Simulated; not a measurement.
**MnAlGe: which magnetic order is lowest**

A self-consistent run ends on one state, which hangs on the start. Several orders of MnAlGe are therefore started and their energies compared.

Main program and level: unnamed code; PBEsol; plane-wave spin-polarised DFT, collinear, default PAW files, self-consistent single point.

### Step 1. The structure

The structure is tetragonal, space group P4/nmm (No. 129). Conventional cell: a = 3.914 Å, b = 3.914 Å, c = 5.933 Å, α = 90.00°, β = 90.00°, γ = 90.00°. Mn has 4 Al at 2.54 Å and 4 Ge at 2.57 Å and 4 Mn at 2.77 Å nearest. Nearest to Al lie 4 Mn at 2.54 Å and 5 Ge at 2.65 to 2.77 Å. Nearest to Ge lie 4 Mn at 2.57 Å and 5 Al at 2.65 to 2.77 Å. Farther neighbours are not listed.

### Step 2. Run 1 (ferro ++)

A self-consistent run from these starting moments shows which magnetic state they lead to.

All moments start parallel, the simplest order.

input.yaml

```yaml
crystal:
  lattice:
    - [3.914, 0.0, 0.0]
    - [0.0, 3.914, 0.0]
    - [0.0, 0.0, 5.933]
  atoms:
    - { symbol: Mn, position: [0.0, 0.0, 0.0], spin: 3.5 }
    - { symbol: Mn, position: [0.5, 0.5, 0.0], spin: 3.5 }
    - { symbol: Al, position: [0.5, 0.0, 0.727] }
    - { symbol: Al, position: [0.0, 0.5, 0.273] }
    - { symbol: Ge, position: [0.5, 0.0, 0.28] }
    - { symbol: Ge, position: [0.0, 0.5, 0.72] }
magnetization:
  spin_polarized: true
kpoints:
  mp_grid: { grid: [10, 10, 6] }
hamiltonian:
  xc: pbesol
scf:
  occupations: { method: fermi_dirac, width: 0.1 }
  lower_state_search: "off"
checkpoint:
  write: ground.run
  compress: false
  write_wavefunctions: false
  write_every: 100000
```

Command:

```console
$ dft run input.yaml --threads 4 --pin off --max-ram 15360MiB --backend cpu --events-out ev --progress --plain --runs-dir out
```

Numbers of over 12 decimals in the logs are rounded to 6 here.

The log of the run:

```text
Engine: dft, aarch64-unknown-linux-gnu
Pseudopotentials: kind: paw
Pseudopotential: Mn, paw, valence charge 15, recommended cutoff 420 eV (normal), Mn.paw
Pseudopotential: Al, paw, valence charge 3, recommended cutoff 420 eV (normal), Al.paw
Pseudopotential: Ge, paw, valence charge 14, recommended cutoff 420 eV (normal), Ge.paw
Functional definition: PBEsol
  exchange = pbesol_x
  correlation = pbesol_c
Crystal: 6 atoms, lattice volume = 90.890 Å³
Basis set: ecut = 420 eV, 1787 PW (Γ)
Bands: 43, of which v1, the nominal top of the filled ones, is band 32 counted from 1 (31 counted from 0)
Symmetry: 16 space group operations
Space group: P4/nmm (ITA 129), of the structure as read, at distance tolerance 4.5e-5 Å
Magnetic group: BNS 129.411 (UNI 1071), of the structure as read, at distance tolerance 4.5e-5 Å
k-points: 84 of 600
Non-local potential: Mn, projectors of the file, l = 0: 3, l = 1: 2, l = 2: 3, l = 3: 1
Non-local potential: Al, projectors of the file, l = 0: 2, l = 1: 2, l = 2: 1
Non-local potential: Ge, projectors of the file, l = 0: 2, l = 1: 2, l = 2: 3, l = 3: 1
PAW form: soft (Blöchl's): semilocal exchange-correlation on the pseudo side does not see the compensation charge
PAW frozen core: Mn, regenerated for the run's functional, and the local potential with it (the file was generated under x = pbe(κ = 0.804, μ = 0.219515), c = pbe(β = 0.066725))
PAW frozen core: Al, regenerated for the run's functional, and the local potential with it (the file was generated under x = pbe(κ = 0.804, μ = 0.219515), c = pbe(β = 0.066725))
PAW frozen core: Ge, regenerated for the run's functional, and the local potential with it (the file was generated under x = pbe(κ = 0.804, μ = 0.219515), c = pbe(β = 0.066725))
PAW one-centre angular grid: Mn, 590 points (default); XC on 64 Gauss nodes
PAW one-centre angular grid: Al, 110 points (default); XC on 64 Gauss nodes
PAW one-centre angular grid: Ge, 590 points (default); XC on 64 Gauss nodes
Initial density: superposition of atomic densities (chi_scale 0.1, normalization cell)
Starting moments: Σ|m| = 7 μB on 2 of 6 sites
Initial wavefunctions: pseudopotential atomic-orbital guess
Functional: x = pbesol(κ = 0.804, μ = 0.123457), c = pbesol(β = 0.046)
SCF iter   1: F=—  HF=-17296.266171 eV  |F-HF|=—  |Δ(HF+E_count)|=         —  Δρ=7.74e-2 (↑2.21e-2 ↓7.74e-2)  dr2=1.57e1  dr2_m=1.49e0  M=4.585 μB ∫|m|=5.245 μB  β_m=0.30  ethr=3.10e-3  ⟨swp⟩=6.8  Hψ=27746  notcnv=0
preconditioner: auto → Kerker (q_TF=auto, 2.573 Å⁻¹)  [metal: Δε(μ)=0.017 eV  Ē_g=15.328 eV  σ=0.100 eV  W_gap=0.04  n_scr=28 (ndim 8)  ℏωp=27.0 eV  f_vac=0.000  D(μ)=4.00/eV (n_scr^D=36)]
spin=Collinear: Kerker preconditioning applied to the charge; magnetization (m = ρ↑ − ρ↓) channel mixes plain (no charge-response kernel on spin).
SCF iter   2: F=—  HF=-17295.263374 eV  |F-HF|=—  |Δ(HF+E_count)|=    1.00e0  Δρ=5.49e-2 (↑5.49e-2 ↓3.87e-2)  dr2=3.27e0  dr2_m=1.55e0  M=4.639 μB ∫|m|=5.428 μB  β_m=0.30  ethr=3.10e-3  ⟨swp⟩=2.9  Hψ=11801  notcnv=0  defer=327
Mixer restart at iter 2: flushing history
spin-set hold released at iteration 2 (the charge has settled, or the pull on large starting moments outlasts its swing): the magnetisation degrees of freedom join the quasi-Newton model from the next iteration; the mixer history was flushed
SCF iter   3: F=—  HF=-17295.107130 eV  |F-HF|=—  |Δ(HF+E_count)|=   1.56e-1  Δρ=3.70e-2 (↑3.63e-2 ↓3.70e-2)  dr2=2.76e0  dr2_m=9.67e-1  M=4.465 μB ∫|m|=5.248 μB  β_m=0.65  ethr=3.10e-3  ⟨swp⟩=2.0  Hψ=8638  notcnv=0  defer=320
SCF iter   4: F=—  HF=-17295.383117 eV  |F-HF|=—  |Δ(HF+E_count)|=   2.76e-1  Δρ=5.93e-2 (↑5.93e-2 ↓1.79e-2)  dr2=4.39e0  dr2_m=3.91e-1  M=3.815 μB ∫|m|=4.471 μB  β_m=0.50  ethr=3.10e-3  ⟨swp⟩=3.1  Hψ=11063  notcnv=0  defer=320
SCF iter   5: F=—  HF=-17294.822211 eV  |F-HF|=—  |Δ(HF+E_count)|=   5.61e-1  Δρ=7.36e-3 (↑7.36e-3 ↓3.64e-3)  dr2=5.18e-2  dr2_m=1.53e-2  M=3.556 μB ∫|m|=4.151 μB  β_m=0.75  ethr=3.10e-3  ⟨swp⟩=2.5  Hψ=13731  notcnv=0  defer=199
SCF iter   6: F=—  HF=-17294.826590 eV  |F-HF|=—  |Δ(HF+E_count)|=   4.38e-3  Δρ=2.51e-3 (↑2.51e-3 ↓1.37e-3)  dr2=1.26e-2  dr2_m=1.23e-3  M=3.497 μB ∫|m|=4.007 μB  β_m=0.84  ethr=8.10e-5  ⟨swp⟩=2.3  Hψ=9736  notcnv=0  defer=199
SCF iter   7: F=—  HF=-17294.826536 eV  |F-HF|=—  |Δ(HF+E_count)|=   5.41e-5  Δρ=1.48e-3 (↑6.82e-4 ↓1.48e-3)  dr2=4.64e-3  dr2_m=2.20e-4  M=3.475 μB ∫|m|=3.960 μB  β_m=0.83  ethr=1.97e-5  ⟨swp⟩=2.1  Hψ=10885  notcnv=0  defer=199
SCF iter   8: F=—  HF=-17294.825880 eV  |F-HF|=—  |Δ(HF+E_count)|=   6.56e-4  Δρ=5.69e-4 (↑5.16e-4 ↓5.69e-4)  dr2=1.11e-3  dr2_m=1.31e-5  M=3.468 μB ∫|m|=3.945 μB  β_m=0.85  ethr=7.25e-6  ⟨swp⟩=2.0  Hψ=8838  notcnv=0  defer=199
SCF iter   9: F=—  HF=-17294.825672 eV  |F-HF|=—  |Δ(HF+E_count)|=   2.08e-4  Δρ=3.68e-4 (↑1.17e-4 ↓3.68e-4)  dr2=1.82e-4  dr2_m=2.41e-5  M=3.466 μB ∫|m|=3.938 μB  β_m=0.93  ethr=1.73e-6  ⟨swp⟩=2.1  Hψ=10542  notcnv=0  defer=199
SCF iter  10: F=—  HF=-17294.825664 eV  |F-HF|=—  |Δ(HF+E_count)|=   7.84e-6  Δρ=4.81e-5 (↑4.29e-5 ↓4.81e-5)  dr2=6.65e-6  dr2_m=3.22e-7  M=3.468 μB ∫|m|=3.942 μB  β_m=0.96  ethr=2.85e-7  ⟨swp⟩=1.5  Hψ=7611  notcnv=0  defer=199
SCF iter  11: F=—  HF=-17294.825670 eV  |F-HF|=—  |Δ(HF+E_count)|=   5.88e-6  Δρ=5.29e-5 (↑5.29e-5 ↓3.60e-5)  dr2=7.83e-6  dr2_m=1.15e-7  M=3.469 μB ∫|m|=3.943 μB  β_m=0.96  ethr=1.04e-8  ⟨swp⟩=2.4  Hψ=11079  notcnv=0  defer=199
SCF iter  12: F=—  HF=-17294.825670 eV  |F-HF|=—  |Δ(HF+E_count)|=   4.91e-7  Δρ=3.78e-5 (↑3.78e-5 ↓2.45e-5)  dr2=4.31e-6  dr2_m=3.83e-8  M=3.469 μB ∫|m|=3.943 μB  β_m=0.96  ethr=1.04e-8  ⟨swp⟩=1.0  Hψ=7025  notcnv=0  defer=199
SCF iter  13: F=-17294.825669 eV  HF=-17294.825669 eV  |F-HF|=9.04e-9  |Δ(HF+E_count)|=   4.07e-7  Δρ=2.29e-6 (↑2.29e-6 ↓1.96e-6)  dr2=1.00e-8  dr2_m=8.07e-10  M=3.469 μB ∫|m|=3.944 μB  ethr=1.56e-10  ⟨swp⟩=2.0  Hψ=20254  notcnv=0
SCF 1 converged in 13 iterations: F = -17294.825669 eV  dr2 = 1.00e-8
  greatest PAW one-centre occupation: 1.001 electrons in one spin orbital (limit 2), on the Mn atom at site 1 (counted from 0), in its partial waves of l = 1
SCF converged after 13 iterations
Magnetization: 3.4692 μB (33.7346 up, 30.2654 down)
Absolute magnetization: 3.9467 μB (∫|ρ↑−ρ↓|, with the PAW one-centre terms)
Spin contamination: 0.1162 ħ² per cell (⟨S²⟩ above its minimum at these occupations)
Per-site moments (μB) at R_I (Å): [(1.755803, 1.047889), (1.755803, 1.047889), (-0.022384, 1.047889), (-0.022384, 1.047889), (-0.047384, 1.058894), (-0.047384, 1.058894)]
Free energy (F): -17294.825669 eV
Harris-Foulkes:  -17294.825669 eV  (|F-HF|=9.04e-9)
Internal energy: -17294.717087 eV  (E = F + TS)
E sigma→0 (E₀):  -17294.771378 eV
Entropy (-TS):   -0.108582 eV (-18.097 meV/atom)
Fermi energy:    12.164495 eV
--- Per-component energies (eV) ---
  E_band       = -705.884581
  E_kinetic    = 888.849276
  E_local      = -10167.417556  (includes V_loc(G=0)·N_el)
  E_nonlocal   = 1346.611382
  E_hartree    = 4471.180344
  E_xc         = -458.388319
  E_vxc        = -483.226968  (∫ρ·V_xc dr)
  E_paw        = -7410.321771  (= ΣΔE_a)
  E_vpaw       = -1233.052390  (= ΣTr[D̂ρ^β])
  E_aug_tail   = 0.000427  (compensation charges beyond the density's cutoff)
  E_ewald      = -5967.444322
  E_core_change = 2.213451  (= ΣΔE_core)
  E_smearing   = -0.108582  (= −TS)
  E_closure    = 0.000000  (closes the sum)
  Σ components = -17294.825669   (vs F -17294.825669, Δ=0.00e0)
```

Run time: 13 s. Hardware: 4 threads of Arm Neoverse V1, shared host; peak memory 0.7 GiB; 51 s of CPU time.

In the SCF lines HF is the Harris–Foulkes energy and dr2 the Hartree energy of the density residual, in eV; the loop may stop once dr2 is under the threshold and the program's other checks hold. Hψ counts applications of the Hamiltonian.

Site moment by atom:

```tsv
atom	site moment (μB)
Mn1	1.76
Mn2	1.76
Al3	-0.02
Al4	-0.02
Ge5	-0.05
Ge6	-0.05
```

The run ends ferromagnetic, with moments up to 1.76 μB.

### Step 3. Run 2 (antiferro +−)

Opposed moments come next; the k mesh has the same density, so that energies compare.

input.yaml, as its differences from that of step 2:

```diff
@@ -7,3 +7,3 @@
     - { symbol: Mn, position: [0.0, 0.0, 0.0], spin: 3.5 }
-    - { symbol: Mn, position: [0.5, 0.5, 0.0], spin: 3.5 }
+    - { symbol: Mn, position: [0.5, 0.5, 0.0], spin: -3.5 }
     - { symbol: Al, position: [0.5, 0.0, 0.727] }
```

The log of the run:

```text
[...]
Crystal: 6 atoms, lattice volume = 90.890 Å³
Basis set: ecut = 420 eV, 1787 PW (Γ)
Bands: 43, of which v1, the nominal top of the filled ones, is band 32 counted from 1 (31 counted from 0)
Symmetry: 8 space group operations
[...]
k-points: 84 of 600 (time reversal used)
[...]
Starting moments: Σ|m| = 7 μB on 2 of 6 sites
Starting magnetic order: antiferromagnet; an inversion exchanges its spin sublattices: spin-degenerate at every k-point
[...]
SCF iter   1: F=—  HF=-17296.239081 eV  |F-HF|=—  |Δ(HF+E_count)|=         —  Δρ=6.22e-2 (↑6.22e-2 ↓6.22e-2)  dr2=1.74e1  dr2_m=1.86e0  M=0.000 μB ∫|m|=5.118 μB  β_m=0.30  ethr=3.10e-3  ⟨swp⟩=5.8  Hψ=27253  notcnv=0  defer=53
[...]
SCF iter  14: F=-17294.527498 eV  HF=-17294.527498 eV  |F-HF|=3.14e-8  |Δ(HF+E_count)|=   4.17e-8  Δρ=3.54e-6 (↑3.27e-6 ↓3.54e-6)  dr2=3.63e-8  dr2_m=4.13e-9  M=0.000 μB ∫|m|=4.542 μB  ethr=1.56e-10  ⟨swp⟩=2.0  Hψ=16692  notcnv=0
SCF 1 converged in 14 iterations: F = -17294.527498 eV  dr2 = 3.63e-8
[...]
SCF converged after 14 iterations
Magnetization: 0.0000 μB (32.0000 up, 32.0000 down)
Absolute magnetization: 4.5462 μB (∫|ρ↑−ρ↓|, with the PAW one-centre terms)
[...]
Per-site moments (μB) at R_I (Å): [(1.989556, 1.047889), (-1.989524, 1.047889), (2.894792369220951e-6, 1.047889), (2.8947923691737535e-6, 1.047889), (-8.276780261264132e-7, 1.058894), (-8.276780263174876e-7, 1.058894)]
Free energy (F): -17294.527498 eV
[...]
Internal energy: -17294.363199 eV  (E = F + TS)
E sigma→0 (E₀):  -17294.445348 eV
Entropy (-TS):   -0.164299 eV (-27.383 meV/atom)
Fermi energy:    12.143866 eV
[...]
```

Wall time 21 s (4 threads); peak memory 0.71 GiB; 83 s of CPU time.

Site moment by atom:

```tsv
atom	site moment (μB)
Mn1	1.99
Mn2	-1.99
Al3	0.00
Al4	0.00
Ge5	0.00
Ge6	0.00
```

The run ends antiferromagnetic, with moments up to 1.99 μB, 49.7 meV an atom above the first run in free energy.

### Step 4. Order 3, typed as antiferro q=(1/2,1/2,0) +−+−

Wavevectors q are in fractions of the reciprocal vectors of the first cell as typed.

This order needs a doubled cell of 12 atoms.

input.yaml, the sections that differ from step 3:

```yaml
crystal:
  lattice:
    - [7.828, 0.0, 0.0]
    - [3.914, 3.914, 0.0]
    - [0.0, 0.0, 5.933]
  atoms:
    - { symbol: Mn, position: [0.0, 0.0, 0.0], spin: 3.5 }
    - { symbol: Mn, position: [0.5, 0.0, 0.0], spin: -3.5 }
    - { symbol: Mn, position: [0.0, 0.5, 0.0], spin: 3.5 }
    - { symbol: Mn, position: [0.5, 0.5, 0.0], spin: -3.5 }
    - { symbol: Al, position: [0.25, 0.0, 0.727] }
    - { symbol: Al, position: [0.75, 0.0, 0.727] }
    - { symbol: Al, position: [0.75, 0.5, 0.273] }
    - { symbol: Al, position: [0.25, 0.5, 0.273] }
    - { symbol: Ge, position: [0.25, 0.0, 0.28] }
    - { symbol: Ge, position: [0.75, 0.0, 0.28] }
    - { symbol: Ge, position: [0.75, 0.5, 0.72] }
    - { symbol: Ge, position: [0.25, 0.5, 0.72] }
kpoints:
  mp_grid: { grid: [5, 10, 6] }
# magnetization, hamiltonian, scf, checkpoint: as in step 3
```

The log of the run:

```text
[...]
Crystal: 12 atoms, lattice volume = 181.780 Å³
Basis set: ecut = 420 eV, 3543 PW (Γ)
Bands: 86, of which v1, the nominal top of the filled ones, is band 64 counted from 1 (63 counted from 0)
Symmetry: 8 space group operations
[...]
k-points: 72 of 300
[...]
Starting moments: Σ|m| = 14 μB on 4 of 12 sites
[...]
Free energy (F): -34589.228695 eV
[...]
Internal energy: -34588.911634 eV  (E = F + TS)
E sigma→0 (E₀):  -34589.070165 eV
Entropy (-TS):   -0.317061 eV (-26.422 meV/atom)
Fermi energy:    12.003122 eV
[...]
[key lines of the parts left out:]
SCF converged after 14 iterations
Magnetization: 0.0000 μB (64.0000 up, 64.0000 down)
```

Wall time 26 s (4 threads); peak memory 1.6 GiB; 1.7 min of CPU time.

Site moment by atom:

```tsv
atom	site moment (μB)
Mn1	1.62
Mn2	-1.62
Mn3	1.62
Mn4	-1.62
Al5	0.00
Al6	0.00
Al7	0.00
Al8	0.00
Ge9	0.00
Ge10	0.00
Ge11	0.00
Ge12	0.00
```

The run ends antiferromagnetic, with moments up to 1.62 μB, 35.2 meV an atom above the first run in free energy.

### Step 5. Order 4, typed as antiferro q=(0,1/2,1/2) +−+−

The density is converged from the given moments; the state reached depends on that start.

This order needs a doubled cell of 12 atoms.

This run holds the same structure in another cell (a 7.828 → 3.914 Å, b 5.535 → 7.828 Å, c 5.933 → 7.108 Å, α 90.0 → 56.6°, γ 45.0 → 90.0°).

input.yaml, the sections that differ from step 4:

```yaml
crystal:
  lattice:
    - [3.914, 0.0, 0.0]
    - [0.0, 7.828, 0.0]
    - [0.0, 3.914, 5.933]
  atoms:
    - { symbol: Mn, position: [0.0, 0.0, 0.0], spin: 3.5 }
    - { symbol: Mn, position: [0.0, 0.5, 0.0], spin: -3.5 }
    - { symbol: Mn, position: [0.5, 0.25, 0.0], spin: 3.5 }
    - { symbol: Mn, position: [0.5, 0.75, 0.0], spin: -3.5 }
    - { symbol: Al, position: [0.5, 0.6365, 0.727] }
    - { symbol: Al, position: [0.5, 0.1365, 0.727] }
    - { symbol: Al, position: [0.0, 0.1135, 0.273] }
    - { symbol: Al, position: [0.0, 0.6135, 0.273] }
    - { symbol: Ge, position: [0.5, 0.86, 0.28] }
    - { symbol: Ge, position: [0.5, 0.36, 0.28] }
    - { symbol: Ge, position: [0.0, 0.89, 0.72] }
    - { symbol: Ge, position: [0.0, 0.39, 0.72] }
kpoints:
  mp_grid: { grid: [9, 6, 6] }
# magnetization, hamiltonian, scf, checkpoint: as in step 4
```

The log of the run:

```text
[...]
Crystal: 12 atoms, lattice volume = 181.780 Å³
Basis set: ecut = 420 eV, 3579 PW (Γ)
Bands: 86, of which v1, the nominal top of the filled ones, is band 64 counted from 1 (63 counted from 0)
Symmetry: 4 space group operations
[...]
k-points: 100 of 324
[...]
Starting moments: Σ|m| = 14 μB on 4 of 12 sites
[...]
Free energy (F): -34589.370296 eV
[...]
Internal energy: -34589.151497 eV  (E = F + TS)
E sigma→0 (E₀):  -34589.260897 eV
Entropy (-TS):   -0.218799 eV (-18.233 meV/atom)
Fermi energy:    12.085233 eV
[...]
[key lines of the parts left out:]
SCF converged after 13 iterations
Magnetization: 0.0000 μB (64.0000 up, 64.0000 down)
```

Wall time 40 s (4 threads); peak memory 1.9 GiB; 2.6 min of CPU time.

The run ends antiferromagnetic, with moments up to 1.89 μB, 23.4 meV an atom above the first run in free energy.

(Part 1 of 2 ends here.)

[Logs and program files are shortened in this print: banners, set-up blocks, solver, clock and traceback lines can be left out without a mark of their own.]

[Logs are printed without paths, hosts, clocks, repeated set-up lines and the standing remarks that a program may print on its own settings, such as how far it seeks lower states.]

[Hosts, paths, dates, database ids (printed as entryN), source tags and the programs' standing remarks are cut or masked in the printed files.]

[Where a cell is said to come from a database of computed structures, the database is the Materials Project.]
